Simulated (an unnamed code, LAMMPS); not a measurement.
## A ladder of settings on amorphous Cd13Zn17Se30 (60 atoms)

One fixed geometry of amorphous Cd13Zn17Se30 (60 atoms) is solved on a ladder of settings. A setting counts as converged where the r.m.s. difference of forces stays under 1 % of the r.m.s. force.

Main program and level: unnamed code; Kohn-Sham DFT, PBE, PAW (set soft_2, large core), plane waves.

Most raw output is cut from this account.

**1. Set-up**

The cell holds 60 atoms: 13 Cd, 17 Zn and 30 Se. Its edges and angles: a = 11.741 Å, b = 11.741 Å, c = 11.741 Å, α = 90.0°, β = 90.0°, γ = 90.0°. 60 atoms (13 Cd, 17 Zn, 30 Se) placed at random at 5.07 g/cm³, melted at 2500 K for 10 ps at fixed volume with the Stillinger-Weber II-VI potential (Zhou et al., Phys. Rev. B 88, 085309 (2013)). Quenched from 2500 K to 300 K at 5 K/ps and fixed volume, annealed at 800 K for 20 ps, held 5 ps.

Limits known from the start: The quench rate of 5 K/ps far exceeds what a furnace or splat quench reaches, so expect more defects and frozen-in strain than in a real sample. The network of bonds at the start is that of the classical potential that made the cell, and needn't be the one that DFT or experiment would give. Sampling is at Γ alone, for a cell whose shortest periodic width is 12 Å.

**2. Making the structure**

A classical potential supplies the starting structure, since it reaches far longer times than DFT.

This step: classical MD, Stillinger-Weber II-VI potential (Zhou et al., Phys. Rev. B 88, 085309 (2013)) (LAMMPS 22 Jul 2025 - Update 4).

File in.lmp:

```
# melt-quench of Cd13Zn17Se30
units metal
atom_style atomic
boundary p p p
region box block 0 11.7405 0 11.7405 0 11.7405
create_box 3 box
mass 1 112.4140   # Cd
mass 2 65.3800   # Zn
mass 3 78.9710   # Se
create_atoms 1 random 13 663972 NULL overlap 2.16 maxtry 2000
create_atoms 2 random 17 663979 NULL overlap 2.16 maxtry 2000
create_atoms 3 random 30 663986 NULL overlap 2.16 maxtry 2000
pair_style sw
pair_coeff * * CdTeZnSeHgS0.sw Cd Zn Se
neigh_modify delay 0 every 1 check yes
thermo_style custom step time temp pe press density
thermo_modify norm yes
timestep 0.001
thermo 100
min_style cg
minimize 1e-4 1e-4 200 2000
reset_timestep 0
velocity all create 2500 663973 mom yes dist gaussian
fix lim all nve/limit 0.05
fix lan all langevin 2500 2500 0.1 663974 zero yes
thermo 500
run 1000 post no
unfix lim
unfix lan
thermo 1666
fix md all nvt temp 2500 2500 0.1
run 10000 post no
unfix md
thermo 44000
# [... 12 lines left out ...]
fix md all nvt temp 800 300 0.1
run 10000 post no
unfix md
thermo 2500
fix md all nvt temp 300 300 0.1
run 5000 post no
unfix md
write_dump all custom glass.dump id type xs ys zs modify sort id
```

Run with:

```
> lmp -in in.lmp -log none -nocite
```

**3. Plane-wave single point**

This run is the reference for what follows, at a cutoff of 420 eV.

File input.yaml:

```yaml
crystal:
  lattice:
    - [11.7405, 0.0, 0.0]
    - [0.0, 11.7405, 0.0]
    - [0.0, 0.0, 11.7405]
  atoms:
    - { symbol: Cd, position: [0.59733, 0.20467, 0.59457] }
    - { symbol: Cd, position: [0.69845, 0.9015, 0.38832] }
    - { symbol: Cd, position: [0.88588, 0.11268, 0.01874] }
    - { symbol: Cd, position: [0.82944, 0.81973, 0.95524] }
    - { symbol: Cd, position: [0.49346, 0.24802, 0.35734] }
    - { symbol: Cd, position: [0.90298, 0.57522, 0.23426] }
    - { symbol: Cd, position: [0.19534, 0.77611, 0.54088] }
    - { symbol: Cd, position: [0.49728, 0.94294, 0.70564] }
[... 48 atom lines left out ...]
    - { symbol: Se, position: [0.32079, 0.86822, 0.06207] }
    - { symbol: Se, position: [0.69554, 0.99758, 0.58394] }
    - { symbol: Se, position: [0.47528, 0.8737, 0.34776] }
    - { symbol: Se, position: [0.99184, 0.17696, 0.55718] }
kpoints:
  mp_grid: { grid: [1, 1, 1] }
hamiltonian:
  xc: pbe
  pseudopotentials: { kind: paw, core: large }
scf:
  occupations: { method: fermi_dirac, width: 0.025 }
output:
  forces: true
  stress: true
  populations: true
  dos:
    method: { smearing: { sigma: 0.15 } }
    de: 0.1
    projected: { site_lists: { Cd: [Cd], Se: [Se], Zn: [Zn] } }
  eigenvalues: true
  bader: true
  write_density: true
  write_potential: true
  volumetric_format: npy
```

Run with:

```
> dft run input.yaml --threads 4 --pin off --max-ram 8192MiB --backend cpu --events-out ev --progress --plain --runs-dir out
```

It took 2.9 min on 4 threads of Intel Xeon Platinum 8488C (Sapphire Rapids), shared host; peak memory 2.1 GiB.

The program notes that potentials were chosen by core size.

Read from the output:

```yaml
free_energy: -241099.9607 eV
free_energy_per_atom: -4018.3327 eV/atom
scf_cycles: 21
pressure: -0.2477 GPa
r_m_s_force_component: 0.4144 eV/Å
longest_force: 1.532 eV/Å
fermi_energy: 5.928 eV
levels_partly_filled_by_over_2_per_cent: 2
spilling_of_the_projection: 0.009545
```

The r.m.s. force component of 0.41 eV/Å and the pressure of -0.25 GPa set the scale for the differences below.

**4. Functional revPBE**

This functional strengthens the gradient correction of exchange, which tends to weaken binding against PBE.

This step: Kohn-Sham DFT, revPBE, PAW (set soft_2, large core), plane waves (unnamed code).

input.yaml, the sections that differ from step 3:

```yaml
hamiltonian:
  xc: revpbe
  pseudopotentials: { kind: paw, core: large }
output:
  forces: true
  stress: true
  populations: true
  dos:
    method: { smearing: { sigma: 0.1 } }
    de: 0.1
    projected: { site_lists: { Cd: [Cd], Se: [Se], Zn: [Zn] } }
  eigenvalues: true
# crystal, kpoints, scf: as in step 3
```

Elapsed: 23 s, on 4 threads; peak memory 2.1 GiB; 81 s of CPU time.

Forces differ from the reference by 21 meV/Å r.m.s., 5.0 % of their size; the pressure by +1.4 GPa.

**5. Cutoff 250 eV**

The basis is cut, and this run measures the price in accuracy. It goes from 420 to 250 eV.

This step: Kohn-Sham DFT, PBE, PAW (set soft_2, large core), plane waves (unnamed code).

input.yaml, the sections that differ from step 4:

```yaml
hamiltonian:
  xc: pbe
  pseudopotentials: { kind: paw, core: large }
output:
  forces: true
  stress: true
  populations: true
  dos:
    method: { smearing: { sigma: 0.08 } }
    de: 0.1
    projected: { site_lists: { Cd: [Cd], Se: [Se], Zn: [Zn] } }
  eigenvalues: true
basis:
  ecutwfc: "250 eV"
# crystal, kpoints, scf: as in step 4
```

The job ended after 12 s (4 threads; peak memory 1.2 GiB; 41 s of CPU time).

The program notes that the cutoff lies under the one recommended for these potentials.

Forces differ from the reference by 20 meV/Å r.m.s., 4.9 % of their size, over a tolerance of 1 %; the energy by +753 meV/atom and the pressure by +0.091 GPa. The setting is coarser than the default on purpose.

**6. Dispersion D3(BJ)+ATM**

Semilocal functionals miss long-range dispersion, so a term for it is added. Such a term doesn't depend on the density, so the levels stay.

This step: Kohn-Sham DFT, PBE+D3(BJ) with three-body term, PAW (set soft_2, large core), plane waves (unnamed code).

input.yaml, the sections that differ from step 5:

```yaml
hamiltonian:
  xc: pbe
  pseudopotentials: { kind: paw, core: large }
  dispersion: d3bjatm
output:
  forces: true
  stress: true
  populations: true
  dos:
    method: { smearing: { sigma: 0.1 } }
    de: 0.1
    projected: { site_lists: { Cd: [Cd], Se: [Se], Zn: [Zn] } }
  eigenvalues: true
# crystal, kpoints, scf: as in step 5
# basis: removed
```

Run time: 22 s. Hardware: 4 threads; peak memory 2.1 GiB.

Forces differ from the reference by 9.5 meV/Å r.m.s., 2.3 % of their size; the pressure by -1.7 GPa.

**7. Functional r2SCAN (small core, 500 eV)**

The meta-GGA r2SCAN uses the kinetic energy density as well as the density and its gradient. Besides, the potentials change from large to small cores and the cutoff goes from 420 to 500 eV.

This step: Kohn-Sham DFT, r2SCAN, PAW (set soft_2), plane waves (unnamed code).

Changes to input.yaml since step 6:

```diff
@@ -10,5 +10,3 @@
 hamiltonian:
-  xc: pbe
-  pseudopotentials: { kind: paw, core: large }
-  dispersion: d3bjatm
+  xc: r2scan
 scf:
```

Elapsed: 68 s, on 4 threads; peak memory 5.2 GiB.

Keys that differ from the reference: hamiltonian.pseudopotentials.core removed, hamiltonian.pseudopotentials.kind removed and hamiltonian.xc = "r2scan".

Forces differ from the reference by 76 meV/Å r.m.s., 18 % of their size; the pressure by -1.7 GPa.

**8. Cutoff 600 eV**

A higher cutoff tests whether the basis of the reference is converged. It goes from 420 to 600 eV.

This step: Kohn-Sham DFT, PBE, PAW (set soft_2, large core), plane waves (unnamed code).

input.yaml, the sections that differ from step 7:

```yaml
hamiltonian:
  xc: pbe
  pseudopotentials: { kind: paw, core: large }
output:
  forces: true
  stress: true
  populations: true
  dos:
    method: { smearing: { sigma: 0.15 } }
    de: 0.1
    projected: { site_lists: { Cd: [Cd], Se: [Se], Zn: [Zn] } }
  eigenvalues: true
basis:
  ecutwfc: "600 eV"
# crystal, kpoints, scf: as in step 7
```

The job ended after 35 s (4 threads; peak memory 3.3 GiB; 2.2 min of CPU time).

Forces differ from the reference by 0.46 meV/Å r.m.s., 0.11 % of their size, well within a tolerance of 1 %; the energy by -1.5 meV/atom.

**9. Own harder PAW set (660 eV)**

The potentials are swapped, which tests an error that a higher cutoff doesn't remove. The valence count goes from 644 to 1080 electrons, so the frozen core changes too. Besides, the cutoff goes from 420 to 660 eV.

This step: Kohn-Sham DFT, PBE, PAW (dft set), plane waves (unnamed code).

input.yaml, the sections that differ from step 8:

```yaml
hamiltonian:
  xc: pbe
  pseudopotentials: { kind: paw, source: dft }
output:
  forces: true
  stress: true
  populations: true
  dos:
    method: { smearing: { sigma: 0.08 } }
    de: 0.1
    projected: { site_lists: { Cd: [Cd], Se: [Se], Zn: [Zn] } }
  eigenvalues: true
# crystal, kpoints, scf: as in step 8
# basis: removed
```

Elapsed: 79 s, on 4 threads; peak memory 5.1 GiB; 5.1 min of CPU time.

Keys that differ from the reference: hamiltonian.pseudopotentials.core removed and hamiltonian.pseudopotentials.source = "dft".

Forces differ from the reference by 1.2 meV/Å r.m.s., 0.28 % of their size.

**10. With scf.occupations.width = 0.1**

Changed here: scf.occupations.width = 0.1.

This step: Kohn-Sham DFT, PBE, PAW (set soft_2, large core), plane waves (unnamed code).

input.yaml, the sections that differ from step 9:

```yaml
hamiltonian:
  xc: pbe
  pseudopotentials: { kind: paw, core: large }
scf:
  occupations: { method: fermi_dirac, width: 0.1 }
output:
  forces: true
  stress: true
  populations: intrinsic
  dos:
    method: { smearing: { sigma: 0.15 } }
    de: 0.1
    projected: { site_lists: { Cd: [Cd], Se: [Se], Zn: [Zn] } }
  eigenvalues: true
# crystal, kpoints: as in step 9
```

Elapsed: 19 s, on 4 threads; peak memory 2.1 GiB.

Forces differ from the reference by 32 meV/Å r.m.s., 7.8 % of their size, far over a tolerance of 1 %; the energy by -5.1 meV/atom and the pressure by +0.027 GPa.

**11. The ladder side by side**

Each row is set against the plane-wave reference (Kohn-Sham DFT, PBE, PAW (set soft_2, large core), plane waves; r.m.s. force component 0.414 eV/Å). Energies are set beside the reference only for runs with its functional, potentials and electron count. The program adds a Pulay correction for the finite basis to its stress, so pressure follows the cutoff otherwise than in a code without one. Times are for 4 threads of Intel Xeon Platinum 8488C (Sapphire Rapids), shared host. The reference's time includes Bader charges and grids, which some other runs skip.

| run | Δ force, r.m.s. (meV/Å) | share of r.m.s. force (%) | Δ energy (meV/atom) | Δ pressure (GPa) | cycles | time | host memory (GiB) |
| --- | --- | --- | --- | --- | --- | --- | --- |
| reference | - | - | - | - | 21 | 2.9 min | 2.1 |
| functional revPBE | 20.6 | 4.98 | - | 1.35 | 21 | 23 s | 2.1 |
| cutoff 250 eV | 20.1 | 4.86 | 753 | 0.0912 | 18 | 12 s | 1.2 |
| dispersion D3(BJ)+ATM | 9.52 | 2.30 | - | -1.74 | 21 | 22 s | 2.1 |
| functional r2SCAN (small core, 500 eV) | 75.5 | 18.2 | - | -1.71 | 17 | 68 s | 5.2 |
| cutoff 600 eV | 0.456 | 0.110 | -1.55 | -0.0075 | 21 | 35 s | 3.3 |
| own harder PAW set (660 eV) | 1.17 | 0.283 | - | 0.0034 | 21 | 79 s | 5.1 |
| scf.occupations.width = 0.1 | 32.3 | 7.80 | -5.12 | 0.0266 | 17 | 19 s | 2.1 |

**12. What the reference run shows**

With the settings judged, the reference run is read for its physics.

Neighbours are counted within 2.98 Å (Se-Zn), 3.23 Å (Se-Cd).

Length of the force by element and coordination:

| element | coordination | atoms | mean length of the force (eV/Å) | spread | least | most |
| --- | --- | --- | --- | --- | --- | --- |
| Cd | all | 13 | 0.588 | 0.322 | 0.235 | 1.32 |
| Cd | 2 | 1 | 0.359 | 0 | 0.359 | 0.359 |
| Cd | 3 | 2 | 0.529 | 0.150 | 0.379 | 0.68 |
| Cd | 4 | 10 | 0.622 | 0.351 | 0.235 | 1.32 |
| Se | all | 30 | 0.694 | 0.328 | 0.218 | 1.53 |
| Se | 3 | 10 | 0.640 | 0.264 | 0.303 | 1.18 |
| Se | 4 | 20 | 0.721 | 0.353 | 0.218 | 1.53 |
| Zn | all | 17 | 0.572 | 0.327 | 0.157 | 1.32 |
| Zn | 2 | 1 | 0.946 | 0 | 0.946 | 0.946 |
| Zn | 3 | 4 | 0.783 | 0.315 | 0.379 | 1.21 |
| Zn | 4 | 12 | 0.470 | 0.286 | 0.157 | 1.32 |

Bader charges by element and coordination:

| element | coordination | atoms | mean Bader charge (e) | spread | least | most |
| --- | --- | --- | --- | --- | --- | --- |
| Cd | all | 13 | 0.675 | 0.055 | 0.560 | 0.734 |
| Cd | 2 | 1 | 0.582 | 0 | 0.582 | 0.582 |
| Cd | 3 | 2 | 0.579 | 0.0182 | 0.560 | 0.597 |
| Cd | 4 | 10 | 0.704 | 0.0181 | 0.672 | 0.734 |
| Se | all | 30 | -0.688 | 0.061 | -0.769 | -0.524 |
| Se | 3 | 10 | -0.644 | 0.0743 | -0.755 | -0.524 |
| Se | 4 | 20 | -0.709 | 0.0378 | -0.769 | -0.643 |
| Zn | all | 17 | 0.697 | 0.0663 | 0.515 | 0.741 |
| Zn | 2 | 1 | 0.515 | 0 | 0.515 | 0.515 |
| Zn | 3 | 4 | 0.643 | 0.0641 | 0.575 | 0.734 |
| Zn | 4 | 12 | 0.730 | 0.0068 | 0.713 | 0.741 |

Density of states as counts of states in windows of 1 eV (from the Fermi level), total and the larger projections:

| from (eV) | to (eV) | total | Se p | Zn d | Cd d | Zn s |
| --- | --- | --- | --- | --- | --- | --- |
| -10 | -9 | 9.2 | 0.2 | 0.0 | 8.9 | 0.0 |
| -9 | -8 | 119.6 | 2.7 | 0.7 | 114.7 | 0.2 |
| -8 | -7 | 79.2 | 2.5 | 74.3 | 1.6 | 0.3 |
| -7 | -6 | 92.1 | 2.2 | 88.4 | 0.4 | 0.3 |
| -6 | -5 | 16.0 | 9.0 | 0.9 | 0.3 | 3.9 |
| -5 | -4 | 31.6 | 19.8 | 1.2 | 0.5 | 4.2 |
| -4 | -3 | 31.1 | 25.2 | 0.8 | 0.4 | 1.1 |
| -3 | -2 | 41.8 | 37.0 | 1.0 | 0.6 | 0.5 |
| -2 | -1 | 44.7 | 39.5 | 1.0 | 0.7 | 0.6 |
| -1 | 0 | 15.6 | 12.9 | 0.2 | 0.1 | 0.6 |
| 0 | 1 | 10.0 | 4.9 | 0.1 | 0.0 | 1.3 |
| 1 | 2 | 15.5 | 3.9 | 0.0 | 0.0 | 3.9 |
| 2 | 3 | 24.9 | 6.1 | 0.0 | 0.0 | 5.2 |
| 3 | 4 | 26.3 | 4.1 | 0.0 | 0.0 | 3.4 |

Between -26 and -10 eV lie 60 more states.

The stored curve holds about 541 of the 644 electrons; the rest, give or take the few that broadening carries across the Fermi level, lie in deeper levels below its range.

The levels nearest the highest filled one (over half full), pooled over k-points and spins:

| level less the highest filled one (eV) | occupation |
| --- | --- |
| -0.777 | 2 |
| -0.659 | 2 |
| -0.549 | 2 |
| -0.143 | 2.00 |
| -0.0604 | 1.97 |
| 0 | 1.68 |
| 0.0804 | 0.35 |
| 0.204 | 0.003 |
| 0.296 | 0 |
| 0.627 | 0 |
| 0.863 | 0 |
| 1.11 | 0 |

Valence density in the bc plane at fractional x = 0.194, with atoms of Cd and Zn and Se within 0.2 Å of it. It is the smooth field of the valence electrons, not physical close to the nuclei.

Values in e/Å³, 13 rows by 16 columns, each cell a mean:
```
 1  1  0  0  0  0  0  0  0  0  0  0  0  0  0  0
 0  0  0  0  0  0  0  0  0  0  0  0  0  1  1  0
 0  0  0  0  1  1  1  0  0  0  1  1  0  1  1  0
 0  0  0  0  0  0  0  0  0  0  1  1  0  0  0  0
 0  0  0  0  0  0  0  0  0  0  0  0  0  0  0  0
 0  1  2  0  0  0  0  0  0  0  0  2 13  3  0  0
 0  6 15  2  0  0  1  4  1  0  0  1  7  2  0  0
 0  1  2  0  0  0  2 11  3  0  1  0  0  0  0  0
 1  1  0  0  0  0  0  1  0  0  1  1  0  0  0  0
 1  0  1  0  1  0  0  0  0  0  0  0  0  0  0  0
 0  0  0  3 12  1  0  0  0  0  2  9  1  0  0  0
 0  0  0  0  1  0  0  1  1  1  2  8  1  0  0  0
 0  0  0  0  0  0  0  1  1  0  0  0  0  0  0  0
```
Columns run along b (11.7 Å), rows up along c (11.7 Å). Atoms in or near the plane, at fractional coordinates: Cd at (0.78, 0.54), Cd at (0.14, 0.49), Zn at (0.70, 0.15), Zn at (0.26, 0.18), Se at (0.08, 0.28), Se at (0.67, 0.75), Se at (0.50, 0.07).

(Part 1 of 2 ends here.)

[Logs are printed without paths, hosts, clocks, repeated set-up lines and the standing remarks that a program may print on its own settings, such as how far it seeks lower states.]

[Hosts, paths, dates, database ids (printed as entryN), source tags and the programs' standing remarks are cut or masked in the printed files.]
